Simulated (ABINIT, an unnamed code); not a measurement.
**P (Cmce): zone-centre phonons**

Which modes does P (Cmce) have at the zone centre?

Calculated with ABINIT 10.8.3; DFT LDA, scalar-relativistic, plane waves, PseudoDojo norm-conserving pseudopotentials.

This is a report of a sequence of runs, with most program output left out.

**1. Starting point**

The structure is orthorhombic, space group Cmce (No. 64). The conventional cell has a = 3.307 Å, b = 10.162 Å, c = 4.117 Å, α = 90.00°, β = 90.00°, γ = 90.00°. Nearest to P lie 3 P at 2.22 to 2.24 Å.

Coordinates:

```cif
data_structure
_symmetry_space_group_name_H-M 'P 1'
_symmetry_Int_Tables_number 1
_cell_length_a 5.3434
_cell_length_b 5.3434
_cell_length_c 4.1169
_cell_angle_alpha 90.000
_cell_angle_beta 90.000
_cell_angle_gamma 143.949
_cell_volume 69.18
loop_
_atom_site_label
_atom_site_type_symbol
_atom_site_fract_x
_atom_site_fract_y
_atom_site_fract_z
_atom_site_occupancy
P1 P 0.89350 0.10650 0.07073 1
P2 P 0.60650 0.39350 0.57073 1
P3 P 0.10650 0.89350 0.92927 1
P4 P 0.39350 0.60650 0.42927 1
```

**2. Relaxation**

The harmonic expansion needs vanishing forces, and a free crystal bears no stress, so cell and atoms are brought to rest. Stress is more sensitive to the basis than forces are: the last 3 Ha under the cutoff are smoothed with ecutsm, and the cutoff is raised above that of the later runs.

The starting cell comes from a relaxation made beforehand in the unnamed code (LDA, PseudoDojo NC).

Contents of relax.abi:

```
# relaxation
ionmov 2
optcell 2
dilatmx 1.08
ntime 40
tolmxf 1.0d-05
tolvrs 1.0d-14
prtwf 0
prtden 0
chksymtnons 0

# basis, mesh and filling
ecut 24.0
ecutsm 3.0
ngkpt 8 8 6
nshiftk 1
shiftk 0.0 0.0 0.0
istwfk *1
occopt 7
tsmear 0.01
nband 17
nstep 100
diemac 1000000.0
prtebands 0
prtgsr 0
useylm 1

# cell and atoms
acell 10.09751857 10.09751857 7.779836016
rprim 
    0.3094443429 -0.9509175562 0.0
    0.3094443429 0.9509175562 0.0
    0.0 0.0 1.0
ntypat 1
znucl 15
natom 4
typat 1 1 1 1
xred 
    0.8934984741 0.1065015259 0.0707314656
    0.6065015259 0.3934984741 0.5707314656
    0.1065015259 0.8934984741 0.9292685344
    0.3934984741 0.6065015259 0.4292685344
pp_dirpath "./pseudo"
pseudos "P.upf"
```

The run is started by

```
$ OMP_NUM_THREADS=1 mpirun -n 4 abinit relax.abi > relax.log
```

The job ended after 14 min (4 MPI ranks of Arm Neoverse V1, shared host; 55 min of CPU time).

Relaxation path:

| step | energy less that of the first step (eV) | largest force (eV/Å) | volume (Å³) |
| --- | --- | --- | --- |
| 1 | 0.0000 | 0.0303 | 69.18 |
| 2 | 0.0000 | 0.0253 | 69.16 |
| 3 | -0.0002 | 0.0161 | 69.04 |
| 4 | -0.0002 | 0.0162 | 69.01 |
| 5 | -0.0003 | 0.0109 | 68.81 |
| 6 | -0.0004 | 0.0053 | 68.72 |
| 7 | -0.0005 | 0.0126 | 68.61 |
| 8 | -0.0006 | 0.0201 | 68.52 |
| 9 | -0.0006 | 0.0201 | 68.43 |
| 10 | -0.0007 | 0.0118 | 68.40 |
| 11 | -0.0007 | 0.0053 | 68.40 |
| 12 | -0.0007 | 0.0026 | 68.40 |
| 13 | -0.0007 | 0.0020 | 68.40 |
| 14 | -0.0007 | 0.0043 | 68.40 |
| 15 | -0.0007 | 0.0041 | 68.39 |
| 16 | -0.0007 | 0.0017 | 68.39 |
| 17 | -0.0007 | 0.0004 | 68.39 |
| 18 | -0.0007 | 0.0002 | 68.39 |

| conventional cell, symmetrised | before | after | change |
| --- | --- | --- | --- |
| a (Å) | 3.307 | 3.313 | +0.2 % |
| b (Å) | 10.162 | 10.147 | -0.1 % |
| c (Å) | 4.117 | 4.069 | -1.2 % |
| volume (Å³/atom) | 17.29 | 17.10 | -1.1 % |

The atoms that moved most (Å, as changes of fractional coordinates times the final cell):

| atom | dx | dy | dz | length |
| --- | --- | --- | --- | --- |
| P1 | 0.000 | 0.005 | -0.010 | 0.011 |
| P3 | 0.000 | -0.005 | 0.010 | 0.011 |
| P4 | 0.000 | 0.005 | 0.010 | 0.011 |
| P2 | 0.000 | -0.005 | -0.010 | 0.011 |

Final coordinates:

```cif
data_structure
_symmetry_space_group_name_H-M 'P 1'
_symmetry_Int_Tables_number 1
_cell_length_a 5.3372
_cell_length_b 5.3372
_cell_length_c 4.0687
_cell_angle_alpha 90.000
_cell_angle_beta 90.000
_cell_angle_gamma 143.835
_cell_volume 68.39
loop_
_atom_site_label
_atom_site_type_symbol
_atom_site_fract_x
_atom_site_fract_y
_atom_site_fract_z
_atom_site_occupancy
P1 P 0.89300 0.10700 0.06834 1
P2 P 0.60700 0.39300 0.56834 1
P3 P 0.10700 0.89300 0.93166 1
P4 P 0.39300 0.60700 0.43166 1
```

This step gave:

```
volume per atom   : 17.10 Å³
pressure          : 0.001262 GPa
gap on the k-mesh : 0 eV
```

The volume changes by -1.1 % from the cell with which this run began.

**3. Self-consistent run for the response**

The response is built on these wavefunctions, so the potential is converged far more tightly than an energy would need. Occupations are smeared.

Contents of gs.abi:

```
# ground state
tolvrs 1.0d-16
prtden 1
prtwf 1

# basis, mesh and filling
ecut 18.0
ngkpt 8 8 6
nshiftk 1
shiftk 0.0 0.0 0.0
istwfk *1
occopt 7
tsmear 0.01
nband 17
nstep 100
diemac 1000000.0
prtebands 0
prtgsr 0
useylm 1

# cell and atoms
acell 10.08593047 10.08593047 7.688721236
rprim 
    0.3103845608 -0.9506110795 0.0
    0.3103845608 0.9506110795 0.0
    0.0 0.0 1.0
ntypat 1
znucl 15
natom 4
typat 1 1 1 1
xred 
    0.8930029225 0.1069970775 0.0683445138
    0.6069970775 0.3930029225 0.5683445138
    0.1069970775 0.8930029225 0.9316554862
    0.3930029225 0.6069970775 0.4316554862
pp_dirpath "./pseudo"
pseudos "P.upf"
```

The run is started by

```
$ OMP_NUM_THREADS=1 mpirun -n 4 abinit gs.abi > gs.log
```

The job ended after 29 s (4 MPI ranks; 2 min of CPU time).

This step gave:

```
pressure : -0.05188 GPa
```

The cell stands at -0.052 GPa, close enough for phonons.

**4. Zone-centre response**

At q = 0 one unit cell holds all displacements. The response is solved for single atoms along the cell's directions, and symmetry skips those that follow from others. The crystal is treated as a metal, which screens a static field, so no field response is asked.

Contents of dfpt_gamma.abi:

```

# common to the responses
getwfk_filepath "gso_WFK"
kptopt 2
nqpt 1
qpt 0.0 0.0 0.0
asr 0
chneut 0

# displacements
rfphon 1
rfatpol 1 4
rfdir 1 1 1
tolvrs 1.0d-10
prtwf 0

# basis, mesh and filling
ecut 18.0
ngkpt 8 8 6
nshiftk 1
shiftk 0.0 0.0 0.0
istwfk *1
occopt 7
tsmear 0.01
nband 17
nstep 100
diemac 1000000.0
prtebands 0
prtgsr 0
useylm 1

# cell and atoms
acell 10.08593047 10.08593047 7.688721236
rprim 
    0.3103845608 -0.9506110795 0.0
    0.3103845608 0.9506110795 0.0
    0.0 0.0 1.0
ntypat 1
znucl 15
natom 4
typat 1 1 1 1
xred 
    0.8930029225 0.1069970775 0.0683445138
    0.6069970775 0.3930029225 0.5683445138
    0.1069970775 0.8930029225 0.9316554862
    0.3930029225 0.6069970775 0.4316554862
pp_dirpath "./pseudo"
pseudos "P.upf"
```

The run is started by

```
$ OMP_NUM_THREADS=1 mpirun -n 4 abinit dfpt_gamma.abi > dfpt_gamma.log
```

Wall time 99 s (4 MPI ranks).

Read from the output:

```
largest acoustic frequency at the zone centre before the sum rule : -2.41 cm⁻¹
highest optical zone-centre mode (no LO-TO term)                  : 452.0 cm⁻¹
lowest optical zone-centre mode                                   : 86.69 cm⁻¹
```

The acoustic modes at Γ come out as far as 2.4 cm⁻¹ from zero, where they should vanish, a small numerical error.

**5. Modes with the sum rule**

anaddb reads the merged derivatives and imposes the acoustic sum rule.

Contents of anaddb.abi:

```
ddb_filepath "gamma_DDB"
output_file "anaddb.abo"
outdata_prefix "anaddb"
asr 1
chneut 1
enunit 2
eivec 1
nph1l 1
qph1l 0.0 0.0 0.0 1.0
```

Contents of mrgddb.in:

```
gamma_DDB
merged
2
dfpt_gammao_DDB
gso_DDB
```

The run is started by

```
$ mrgddb < mrgddb.in > mrgddb.log
$ OMP_NUM_THREADS=1 anaddb anaddb.abi > anaddb.log
```

Elapsed: 0.51 s, on 1 thread.

Numbers from this step:

- lowest optical zone-centre mode: 86.72 cm⁻¹

No LO-TO term; unit eigenvectors of the mass-weighted matrix, from anaddb's displacements. Modes at Γ:

| mode | frequency (cm⁻¹) |
| --- | --- |
| 1 | 0.0 |
| 2 | 0.0 |
| 3 | 0.0 |
| 4 | 86.7 |
| 5 | 175.4 |
| 6 | 211.8 |
| 7 | 356.7 |
| 8 | 385.9 |
| 9 | 407.4 |
| 10 | 409.0 |
| 11 | 428.5 |
| 12 | 452.0 |

Displacements in mode 4 (86.7 cm⁻¹), the largest set to 1:
```
P1   0.00  1.00  0.00
P2   0.00 -1.00  0.00
P3   0.00  1.00  0.00
P4   0.00 -1.00  0.00
```

Displacements in mode 12 (452.0 cm⁻¹), the largest set to 1:
```
P1   0.00  0.00  1.00
P2   0.00  0.00 -1.00
P3   0.00  0.00  1.00
P4   0.00  0.00 -1.00
```

The rule moves no optical mode by more than 0.1 cm⁻¹.

**6. Sum rules set otherwise (asr 0)**

Without the rule the raw error of the acoustic modes shows.

Edit anaddb.abi of step 5 so:

```diff
@@ -3,4 +3,4 @@
 outdata_prefix "anaddb"
-asr 1
-chneut 1
+asr 0
+chneut 0
 enunit 2
```

mrgddb.in is that of step 5.

Run time: 0.51 s. Hardware: 1 thread.

Read from the output:

| Quantity | Value |
| --- | --- |
| lowest optical zone-centre mode | 86.69 cm⁻¹ |

Zone-centre frequencies as printed; negative means imaginary. Modes:

| mode | frequency (cm⁻¹) |
| --- | --- |
| 1 | -2.41 |
| 2 | 1.99 |
| 3 | 2.36 |
| 4 | 86.69 |
| 5 | 175.4 |
| 6 | 211.8 |
| 7 | 356.7 |
| 8 | 385.9 |
| 9 | 407.4 |
| 10 | 409 |
| 11 | 428.5 |
| 12 | 452 |

**7. Results**

- space group after relaxation: Cmce
- volume per atom: 17.1 Å³
- highest optical zone-centre mode (no LO-TO term): 452.0 cm⁻¹
- lowest optical zone-centre mode: 86.7 cm⁻¹
- imaginary optical modes at the zone centre (no q mesh in this session): none

What this shows: At the LDA level the optical modes of P (Cmce) at the zone centre run from 87 to 452 cm⁻¹. These are harmonic frequencies at zero temperature: anharmonic shifts and linewidths and thermal expansion are left out. In a metal the frequencies hang on the k mesh and the smearing, most of all near Kohn anomalies.

[Host names and launcher messages were left out of these logs when they were recorded.]

[Logs are printed without paths, hosts, clocks, repeated set-up lines and the standing remarks that a program may print on its own settings, such as how far it seeks lower states.]

[Hosts, paths, dates, database ids (printed as entryN), source tags and the programs' standing remarks are cut or masked in the printed files.]
